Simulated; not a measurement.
# Angle-resolved view of monolayer Al2ZnS4

How far below the vacuum do the levels of monolayer Al2ZnS4 lie, and where along the normal do they sit?

Calculated with an electronic-structure code; DFT, PBEsol, plane-wave PAW, default files, scalar-relativistic.

## 1. Set-up

The cell holds 7 atoms: 4 S, 2 Al and 1 Zn. Its edges and angles: a = 3.696 Å, b = 3.696 Å, c = 23.984 Å, α = 90.0°, β = 90.0°, γ = 120.0°. It derives from Al2ZnS4. How the cell was made: sheets cut from a layered crystal; 1 sheet. Regions: L1, 1 atom (1 S); L2, 1 atom (1 Al); L3, 1 atom (1 S); in, 2 atoms (1 Al and 1 S); rest, 2 atoms (1 Zn and 1 S). Vacuum lies along c.

## 2. Relaxing the atoms

Levels and vacuum steps follow bond lengths, so the atoms are relaxed first. A dipole correction cancels the field between unlike faces. A dispersion term is on.

Input file input.yaml:

```yaml
crystal:
  lattice:
    - [3.696130227, 0.0, 0.0]
    - [-1.848065114, 3.200942672, 0.0]
    - [0.0, 0.0, 23.9837681794]
  atoms:
    - { symbol: S, position: [0.0, 0.0, 0.687288505] }
    - { symbol: Al, position: [0.333333333, 0.666666667, 0.650726806] }
    - { symbol: S, position: [0.333333333, 0.666666667, 0.55638204] }
    - { symbol: Al, position: [0.666666667, 0.333333333, 0.498021291] }
    - { symbol: S, position: [0.0, 0.0, 0.450509445] }
    - { symbol: Zn, position: [0.0, 0.0, 0.343152943] }
    - { symbol: S, position: [0.666666667, 0.333333333, 0.312711495] }
kpoints:
  mp_grid: { grid: [6, 6, 1] }
scf:
  occupations: { method: fermi_dirac, width: 0.02 }
  n_extra_bands: 8
hamiltonian:
  xc: pbesol
  pseudopotentials: { kind: paw }
  dispersion: d3bj
output:
  forces: true
  write_potential: true
  volumetric_format: []
efield:
  axis: 3
  dipole_correction: true
relax:
  f_tol: 0.03
  max_steps: 45
```

On the command line:

```
$ dft run input.yaml --threads 2 --pin off --max-ram 4096MiB --backend cpu --events-out ev --progress --plain --runs-dir out
```

Numbers of over 12 decimals in the logs are rounded to 6 here.

The program printed:

```text
scf.n_extra_bands = 8 over 21 filled bands (N_el = 42.0): the run solves 29 bands
Engine: dft, aarch64-unknown-linux-gnu
Pseudopotentials: kind: paw
Pseudopotential: S, paw, valence charge 6, recommended cutoff 420 eV (normal), S.paw
Pseudopotential: Al, paw, valence charge 3, recommended cutoff 420 eV (normal), Al.paw
Pseudopotential: Zn, paw, valence charge 12, recommended cutoff 420 eV (normal), Zn.paw
Functional definition: PBEsol
  exchange = pbesol_x
  correlation = pbesol_c
Crystal: 7 atoms, lattice volume = 283.754 Å³
Basis set: ecut = 420 eV, 5553 PW (Γ), exchange–correlation on 50×50×324 points (8 copies of the dense FFT grid, shifted against one another)
Bands: 29, of which v1, the nominal top of the filled ones, is band 21 counted from 1 (20 counted from 0)
Symmetry: 6 space group operations
Space group: P3m1 (ITA 156), of the structure as read, at distance tolerance 6.6e-5 Å
k-points: 7 of 36 (time reversal used)
Non-local potential: S, projectors of the file, l = 0: 2, l = 1: 2, l = 2: 2
Non-local potential: Al, projectors of the file, l = 0: 2, l = 1: 2, l = 2: 1
Non-local potential: Zn, projectors of the file, l = 0: 2, l = 1: 2, l = 2: 3, l = 3: 1
PAW form: soft (Blöchl's): semilocal exchange-correlation on the pseudo side does not see the compensation charge
PAW frozen core: S, regenerated for the run's functional, and the local potential with it (the file was generated under x = pbe(κ = 0.804, μ = 0.219515), c = pbe(β = 0.066725))
PAW frozen core: Al, regenerated for the run's functional, and the local potential with it (the file was generated under x = pbe(κ = 0.804, μ = 0.219515), c = pbe(β = 0.066725))
PAW frozen core: Zn, regenerated for the run's functional, and the local potential with it (the file was generated under x = pbe(κ = 0.804, μ = 0.219515), c = pbe(β = 0.066725))
PAW one-centre angular grid: S, 110 points (default); XC on 64 Gauss nodes
PAW one-centre angular grid: Al, 110 points (default); XC on 64 Gauss nodes
PAW one-centre angular grid: Zn, 590 points (default); XC on 64 Gauss nodes
Initial density: superposition of atomic densities (neutral atoms: chi_scale 0, normalization atom), corrected by the library's trained network
Initial wavefunctions: pseudopotential atomic-orbital guess
Functional: x = pbesol(κ = 0.804, μ = 0.123457), c = pbesol(β = 0.046)
SCF iter   1: F=—  HF=-7877.195241 eV  |F-HF|=—  |Δ(HF+E_count)|=         —  Δρ=3.95e-3  dr2=1.26e0  ethr=1.77e-3  p=0.186 e·Å  D=1.19e-1 V/Å  ΔV_dip=-2.85 eV  dr2_dipole=7.23e-1  V_vac-E_F(+/−)=3.58/6.43 eV  ⟨swp⟩=10.1  Hψ=1310  notcnv=0
efield: sawtooth ramp at fractional position 0.9500 (placed from the atoms, in the widest stretch of the axis that holds none; the zero of the levels goes with the place), width 0.1000; the density the first Hamiltonian is built on has a dipole p = 0.186 e·Å; the dipole correction subtracts the counter field D = 1.19e-1 V/Å, which shifts the + side's vacuum level by -2.85 eV against the − side's; the planar-averaged density in the ramp window peaks in size at 6.2e-5 e/Å³
preconditioner: auto → Resta (q_TF=auto, 1.984 Å⁻¹)  ε∞=3.2  [insulator: Δε(μ)=0.273 eV  Ē_g=9.719 eV  σ=0.020 eV  W_gap=1.00  n_scr=32 (ndim 8)  ℏωp=14.3 eV  f_vac=0.481  D(μ)=0.01/eV (n_scr^D=0)  ε∞_Penn≈3.2  vacuum switching on, ρ_ref=6.8e-3 e/Å³]
SCF iter   2: F=—  HF=-7879.403871 eV  |F-HF|=—  |Δ(HF+E_count)|=    2.21e0  Δρ=4.07e-2  dr2=1.47e2  ethr=1.77e-3  p=0.426 e·Å  D=2.72e-1 V/Å  ΔV_dip=-6.52 eV  dr2_dipole=9.37e1  V_vac-E_F(+/−)=1.38/7.90 eV  ⟨swp⟩=3.0  Hψ=332  notcnv=0  defer=17  recentre
preconditioner: auto → LDOS  [insulator: Δε(μ)=0.130 eV  Ē_g=8.692 eV  σ=0.020 eV  W_gap=0.63  n_scr=32 (ndim 8)  ℏωp=14.3 eV  f_vac=0.482  D(μ)=9.48/eV (n_scr^D=84)  ε∞_Penn≈3.7  β→1.0]
SCF iter   3: F=—  HF=-7877.176275 eV  |F-HF|=—  |Δ(HF+E_count)|=    2.23e0  Δρ=3.60e-3  dr2=1.12e0  ethr=1.77e-3  p=0.190 e·Å  D=1.21e-1 V/Å  ΔV_dip=-2.91 eV  dr2_dipole=6.52e-1  V_vac-E_F(+/−)=3.54/6.46 eV  ⟨swp⟩=2.9  Hψ=318  notcnv=0  defer=3
SCF iter   4: F=—  HF=-7877.134845 eV  |F-HF|=—  |Δ(HF+E_count)|=   4.14e-2  Δρ=2.29e-3  dr2=1.36e-1  ethr=1.77e-3  p=0.210 e·Å  D=1.34e-1 V/Å  ΔV_dip=-3.22 eV  dr2_dipole=6.01e-2  V_vac-E_F(+/−)=3.37/6.59 eV  ⟨swp⟩=1.3  Hψ=263  notcnv=0
SCF iter   5: F=—  HF=-7877.116484 eV  |F-HF|=—  |Δ(HF+E_count)|=   1.84e-2  Δρ=1.24e-3  dr2=2.91e-2  ethr=3.23e-4  p=0.230 e·Å  D=1.47e-1 V/Å  ΔV_dip=-3.53 eV  dr2_dipole=7.92e-3  V_vac-E_F(+/−)=3.33/6.85 eV  ⟨swp⟩=2.0  Hψ=208  notcnv=0  defer=14
SCF iter   6: F=—  HF=-7877.120622 eV  |F-HF|=—  |Δ(HF+E_count)|=   4.14e-3  Δρ=1.63e-3  dr2=1.67e-1  ethr=6.94e-5  p=0.244 e·Å  D=1.56e-1 V/Å  ΔV_dip=-3.73 eV  dr2_dipole=1.07e-1  V_vac-E_F(+/−)=3.15/6.88 eV  ⟨swp⟩=3.6  Hψ=375  notcnv=0  defer=16  recentre
SCF iter   7: F=—  HF=-7877.115950 eV  |F-HF|=—  |Δ(HF+E_count)|=   4.67e-3  Δρ=9.51e-4  dr2=3.42e-2  ethr=6.94e-5  p=0.223 e·Å  D=1.42e-1 V/Å  ΔV_dip=-3.42 eV  dr2_dipole=2.06e-2  V_vac-E_F(+/−)=3.43/6.85 eV  ⟨swp⟩=3.0  Hψ=256  notcnv=0  defer=16
SCF iter   8: F=—  HF=-7877.115560 eV  |F-HF|=—  |Δ(HF+E_count)|=   3.90e-4  Δρ=5.48e-4  dr2=2.76e-2  ethr=6.94e-5  p=0.234 e·Å  D=1.49e-1 V/Å  ΔV_dip=-3.58 eV  dr2_dipole=1.69e-2  V_vac-E_F(+/−)=3.29/6.88 eV  ⟨swp⟩=1.4  Hψ=264  notcnv=0  defer=16
SCF iter   9: F=—  HF=-7877.114466 eV  |F-HF|=—  |Δ(HF+E_count)|=   1.09e-3  Δρ=3.71e-4  dr2=1.01e-2  ethr=6.58e-5  p=0.232 e·Å  D=1.48e-1 V/Å  ΔV_dip=-3.55 eV  dr2_dipole=6.46e-3  V_vac-E_F(+/−)=3.32/6.87 eV  ⟨swp⟩=1.4  Hψ=190  notcnv=0  defer=16
SCF iter  10: F=—  HF=-7877.114209 eV  |F-HF|=—  |Δ(HF+E_count)|=   2.57e-4  Δρ=1.21e-4  dr2=3.18e-4  ethr=2.41e-5  p=0.229 e·Å  D=1.46e-1 V/Å  ΔV_dip=-3.50 eV  dr2_dipole=1.41e-4  V_vac-E_F(+/−)=3.35/6.85 eV  ⟨swp⟩=1.4  Hψ=191  notcnv=0  defer=16
SCF iter  11: F=—  HF=-7877.114216 eV  |F-HF|=—  |Δ(HF+E_count)|=   6.50e-6  Δρ=1.38e-4  dr2=9.53e-4  ethr=7.58e-7  p=0.228 e·Å  D=1.45e-1 V/Å  ΔV_dip=-3.49 eV  dr2_dipole=5.61e-4  V_vac-E_F(+/−)=3.36/6.84 eV  ⟨swp⟩=2.0  Hψ=278  notcnv=0  defer=16
SCF iter  12: F=—  HF=-7877.114208 eV  |F-HF|=—  |Δ(HF+E_count)|=   8.12e-6  Δρ=9.39e-5  dr2=6.38e-4  ethr=7.58e-7  p=0.228 e·Å  D=1.45e-1 V/Å  ΔV_dip=-3.49 eV  dr2_dipole=3.75e-4  V_vac-E_F(+/−)=3.36/6.84 eV  ⟨swp⟩=1.0  Hψ=187  notcnv=0  defer=16
SCF iter  13: F=—  HF=-7877.114199 eV  |F-HF|=—  |Δ(HF+E_count)|=   9.32e-6  Δρ=5.06e-5  dr2=1.64e-4  ethr=7.58e-7  p=0.228 e·Å  D=1.46e-1 V/Å  ΔV_dip=-3.49 eV  dr2_dipole=9.63e-5  V_vac-E_F(+/−)=3.35/6.85 eV  ⟨swp⟩=1.1  Hψ=188  notcnv=0  defer=16
[...]
preconditioner: auto → LDOS  [insulator: Δε(μ)=0.219 eV  Ē_g=9.617 eV  σ=0.020 eV  W_gap=0.67  n_scr=32 (ndim 8)  ℏωp=14.3 eV  f_vac=0.492  D(μ)=1.89/eV (n_scr^D=8)  ε∞_Penn≈3.2  β→1.0]
SCF iter   2: F=—  HF=-7877.178844 eV  |F-HF|=—  |Δ(HF+E_count)|=   8.76e-4  Δρ=9.68e-4  dr2=8.05e-3  ethr=1.16e-5  p=0.220 e·Å  D=1.40e-1 V/Å  ΔV_dip=-3.36 eV  dr2_dipole=7.66e-4  V_vac-E_F(+/−)=3.36/6.72 eV  ⟨swp⟩=3.1  Hψ=497  notcnv=0  defer=16
SCF iter   3: F=—  HF=-7877.176749 eV  |F-HF|=—  |Δ(HF+E_count)|=   2.09e-3  Δρ=2.62e-4  dr2=4.27e-4  ethr=1.16e-5  p=0.225 e·Å  D=1.43e-1 V/Å  ΔV_dip=-3.44 eV  dr2_dipole=1.68e-5  V_vac-E_F(+/−)=3.37/6.81 eV  ⟨swp⟩=2.1  Hψ=350  notcnv=0  defer=16
SCF iter   4: F=—  HF=-7877.176656 eV  |F-HF|=—  |Δ(HF+E_count)|=   9.31e-5  Δρ=1.52e-4  dr2=7.89e-5  ethr=1.02e-6  p=0.225 e·Å  D=1.43e-1 V/Å  ΔV_dip=-3.43 eV  dr2_dipole=1.16e-5  V_vac-E_F(+/−)=3.37/6.80 eV  ⟨swp⟩=2.0  Hψ=331  notcnv=0  defer=16
SCF iter   5: F=—  HF=-7877.176633 eV  |F-HF|=—  |Δ(HF+E_count)|=   2.31e-5  Δρ=2.67e-5  dr2=1.77e-5  ethr=1.88e-7  p=0.225 e·Å  D=1.43e-1 V/Å  ΔV_dip=-3.44 eV  dr2_dipole=7.99e-6  V_vac-E_F(+/−)=3.37/6.81 eV  ⟨swp⟩=2.0  Hψ=299  notcnv=0  defer=16
SCF iter   6: F=-7877.176621 eV  HF=-7877.176632 eV  |F-HF|=1.11e-5  |Δ(HF+E_count)|=   8.84e-7  Δρ=2.04e-5  dr2=7.43e-6  ethr=2.37e-8  p=0.225 e·Å  D=1.43e-1 V/Å  ΔV_dip=-3.44 eV  dr2_dipole=3.72e-6  V_vac-E_F(+/−)=3.37/6.81 eV  ⟨swp⟩=12.0  Hψ=1760  notcnv=0
SCF 3 converged in 6 iterations: F = -7877.176621 eV  dr2 = 7.43e-6
relax step   3: F+E_penalty+E_count = -7877.17662131 eV  Δ(F+E_penalty+E_count) = -1.415e-2 eV  max|allowed force component| = 1.453e-1 eV/Å  Δτ_max = 0.0464 Å  (6 SCF iters, dr2 threshold 9.94e-6 eV, accepted)
[...]
relax step   4: F+E_penalty+E_count = -7877.17987861 eV  Δ(F+E_penalty+E_count) = -3.257e-3 eV  max|allowed force component| = 1.235e-1 eV/Å  Δτ_max = 0.0467 Å  (8 SCF iters, dr2 threshold 2.80e-6 eV, accepted)
[...]
relax step   5: F+E_penalty+E_count = -7877.18078359 eV  Δ(F+E_penalty+E_count) = -9.050e-4 eV  max|allowed force component| = 7.658e-3 eV/Å  Δτ_max = 0.0082 Å  (6 SCF iters, dr2 threshold 2.02e-6 eV, accepted)
iter 1 solved again at ethr=3.79e-9 eV; its pass at ethr=3.10e-3 eV (dr2=1.59e-6 eV) is discarded
SCF iter   1: F=—  HF=-7877.180790 eV  |F-HF|=—  |Δ(HF+E_count)|=         —  Δρ=1.37e-5  dr2=1.59e-6  ethr=3.79e-9  p=0.213 e·Å  D=1.36e-1 V/Å  ΔV_dip=-3.25 eV  dr2_dipole=4.34e-7  V_vac-E_F(+/−)=3.37/6.63 eV  ⟨swp⟩=1.0  Hψ=574  notcnv=0  defer=17
efield: sawtooth ramp at fractional position 0.9500 (handed on by an earlier solve), width 0.1000; the density the first Hamiltonian is built on has a dipole p = 0.213 e·Å; the dipole correction subtracts the counter field D = 1.36e-1 V/Å, which shifts the + side's vacuum level by -3.25 eV against the − side's; the planar-averaged density in the ramp window peaks in size at 4.0e-6 e/Å³
preconditioner: auto → LDOS  [insulator: Δε(μ)=0.184 eV  Ē_g=9.663 eV  σ=0.020 eV  W_gap=0.67  n_scr=32 (ndim 8)  ℏωp=14.3 eV  f_vac=0.491  D(μ)=1.85/eV (n_scr^D=8)  ε∞_Penn≈3.2  β→1.0]
SCF iter   2: F=—  HF=-7877.180785 eV  |F-HF|=—  |Δ(HF+E_count)|=   4.90e-6  Δρ=1.75e-5  dr2=1.22e-6  ethr=3.79e-9  p=0.212 e·Å  D=1.36e-1 V/Å  ΔV_dip=-3.25 eV  dr2_dipole=3.99e-7  V_vac-E_F(+/−)=3.38/6.63 eV  ⟨swp⟩=2.0  Hψ=303  notcnv=0  defer=17
SCF iter   3: F=—  HF=-7877.180785 eV  |F-HF|=—  |Δ(HF+E_count)|=   2.30e-7  Δρ=7.41e-6  dr2=5.85e-7  ethr=2.91e-9  p=0.213 e·Å  D=1.36e-1 V/Å  ΔV_dip=-3.25 eV  dr2_dipole=2.06e-7  V_vac-E_F(+/−)=3.38/6.63 eV  ⟨swp⟩=2.0  Hψ=290  notcnv=0  defer=17
SCF iter   4: F=—  HF=-7877.180785 eV  |F-HF|=—  |Δ(HF+E_count)|=   6.97e-8  Δρ=2.66e-6  dr2=1.72e-7  ethr=1.39e-9  p=0.213 e·Å  D=1.36e-1 V/Å  ΔV_dip=-3.25 eV  dr2_dipole=7.29e-8  V_vac-E_F(+/−)=3.37/6.63 eV  ⟨swp⟩=2.7  Hψ=278  notcnv=0  defer=17
SCF iter   5: F=-7877.180785 eV  HF=-7877.180785 eV  |F-HF|=3.65e-8  |Δ(HF+E_count)|=   1.90e-8  Δρ=1.52e-6  dr2=2.90e-8  ethr=2.38e-10  p=0.213 e·Å  D=1.36e-1 V/Å  ΔV_dip=-3.25 eV  dr2_dipole=1.37e-8  V_vac-E_F(+/−)=3.38/6.63 eV  ⟨swp⟩=9.9  Hψ=1417  notcnv=0
SCF 6 converged in 5 iterations: F = -7877.180785 eV  dr2 = 2.90e-8
relax step   6: F+E_penalty+E_count = -7877.18078508 eV  Δ(F+E_penalty+E_count) = -1.493e-6 eV  max|allowed force component| = 7.207e-3 eV/Å  Δτ_max = 0.0000 Å  (5 SCF iters, accepted)
NSCF: frozen V_eff on 7 k-points
the band table was solved once a step of the walk had ended and its energy, with any forces and stress, was formed, with the checks that follow a solve (1485 applications of the Hamiltonian). They found nothing against the state; the energy, forces and stress were not computed again (output.eigenvalues in the input reference)
SCF converged after 5 iterations
Free energy (F): -7877.180785 eV
Harris-Foulkes:  -7877.180785 eV  (|F-HF|=3.65e-8)
Internal energy: -7877.178658 eV  (E = F + TS)
E sigma→0 (E₀):  -7877.179722 eV
Entropy (-TS):   -0.002127 eV (-0.304 meV/atom)
Fermi energy:    0.699061 eV
Dipole field:    D = 0.135718 V/Å  (p = 0.212823 e·Å, saw-weighted, corrected)
Work function:   Φ+ = 3.3733 eV   Φ− = 6.6284 eV
Levels:          The Fermi level and band energies are counted from a zero that moves with the ramp; work functions are not
--- Per-component energies (eV) ---
  E_band       = -245.766221
  E_kinetic    = 606.752083
  E_local      = -18562.781431  (includes V_loc(G=0)·N_el)
  E_nonlocal   = 747.639752
  E_hartree    = 8919.998867
  E_xc         = -599.951494
  E_vxc        = -461.651175  (∫ρ·V_xc dr)
  E_paw        = -5035.200418  (= ΣΔE_a)
  E_vpaw       = -420.201740  (= ΣTr[D̂ρ^β])
  E_aug_tail   = -0.000362  (compensation charges beyond the density's cutoff)
  E_efield     = 0.014442  (sawtooth field / dipole correction)
  E_vefield    = 4.496860  (∫n·V_field dr)
  E_ewald      = 6046.710460
  E_disp       = -1.443988  (pairwise vdW)
  E_core_change = 1.083430  (= ΣΔE_core)
  E_smearing   = -0.002127  (= −TS)
  E_closure    = -0.000000  (closes the sum)
  Σ components = -7877.180785   (vs F -7877.180785, Δ=0.00e0)
--- Forces (eV/Å), atoms counted from 1 ---
  atom   1  S     -0.00000000     0.00000000     0.00106561
  atom   2  Al     0.00000000    -0.00000000     0.00343339
  atom   3  S     -0.00000000     0.00000000    -0.00599207
  atom   4  Al    -0.00000000     0.00000000     0.00720809
  atom   5  S      0.00000000    -0.00000000    -0.00234383
  atom   6  Zn     0.00000000    -0.00000000    -0.00522425
  atom   7  S     -0.00000000     0.00000000     0.00186002
  max |Σ_I F_I| component: 6.96e-6 eV/Å
--- Band table (eV; the first three rows and the last of 7) ---
  k-point 0: bands = [... 17 lower, -1.9494, -0.5102, 0.8708, 0.8708, 0.8958, 2.2398, 2.6101, 3.3718, ... 4 higher]
  k-point 1: bands = [... 17 lower, -1.8428, -0.5718, -0.3246, 0.4234, 1.7346, 2.5163, 2.9705, 3.7611, ... 4 higher]
  k-point 2: bands = [... 17 lower, -2.1146, -1.9942, -0.3295, -0.1633, 1.0768, 1.6293, 2.8346, 4.0009, ... 4 higher]
  k-point 6: bands = [... 17 lower, -3.3094, -2.3368, -1.7507, 0.0580, 1.6773, 3.0334, 4.0446, 4.1533, ... 4 higher]
--- Relaxed structure (6 steps of the walk, 6 accepted, 0 SCFs on fresh bases) ---
  F+E_penalty+E_count = -7877.18078508 eV   max|allowed force component| = 7.207e-3 eV/Å
  atoms:
    - { symbol: S, position: [0, 1.299279411639569e-18, 0.684583] }
    - { symbol: Al, position: [0.333333, 0.666667, 0.646743] }
    - { symbol: S, position: [0.333333, 0.666667, 0.555093] }
    - { symbol: Al, position: [0.666667, 0.333333, 0.496794] }
    - { symbol: S, position: [0, -6.511077709131213e-19, 0.451865] }
    - { symbol: Zn, position: [0, -5.045725756858601e-19, 0.344204] }
    - { symbol: S, position: [0.666667, 0.333333, 0.319510] }
```

Run time: 18 s. Hardware: 2 threads of Arm Neoverse V1, shared host; peak memory 0.46 GiB.

The steps of the relaxation:

| step | energy less that of the first step (eV) | largest force component (eV/Å) |
| --- | --- | --- |
| 1 | 0.0000 | 0.6934 |
| 2 | -0.0483 | 0.3989 |
| 3 | -0.0624 | 0.1453 |
| 4 | -0.0657 | 0.1235 |
| 5 | -0.0666 | 0.0077 |
| 6 | -0.0666 | 0.0072 |

Forces are held to the 6 operations that the run works with; a distortion that breaks them can't arise in this run.

The atoms that moved most (Å):

| atom | dx | dy | dz | length |
| --- | --- | --- | --- | --- |
| S7 | 0.000 | 0.000 | 0.163 | 0.163 |
| Al2 | 0.000 | 0.000 | -0.096 | 0.096 |
| S1 | 0.000 | 0.000 | -0.065 | 0.065 |
| S5 | 0.000 | 0.000 | 0.033 | 0.033 |
| S3 | 0.000 | 0.000 | -0.031 | 0.031 |
| Al4 | 0.000 | 0.000 | -0.029 | 0.029 |
| Zn6 | 0.000 | 0.000 | 0.025 | 0.025 |

This step gave:

```yaml
free_energy: -7877.1808 eV
energy_at_zero_smearing: -7877.1797 eV
smearing_term_ts: 0.002127 eV
fermi_energy: 0.6991 eV
symmetry_operations: 6
work_function_upper_face: 3.375 eV
work_function_lower_face: 6.627 eV
```

The relaxation ends 9.5 meV an atom lower, with a largest force component of 0.0072 eV/Å.

[end of part 1 of 4]

[Logs are printed without paths, hosts, clocks, repeated set-up lines and the standing remarks that a program may print on its own settings, such as how far it seeks lower states.]

[Hosts, paths, dates, database ids (printed as entryN), source tags and the programs' standing remarks are cut or masked in the printed files.]

[Maps of the electrostatic potential energy from the program leave out the sawtooth potential of an applied field or a dipole correction, so their vacuum need not be flat; work functions include it.]
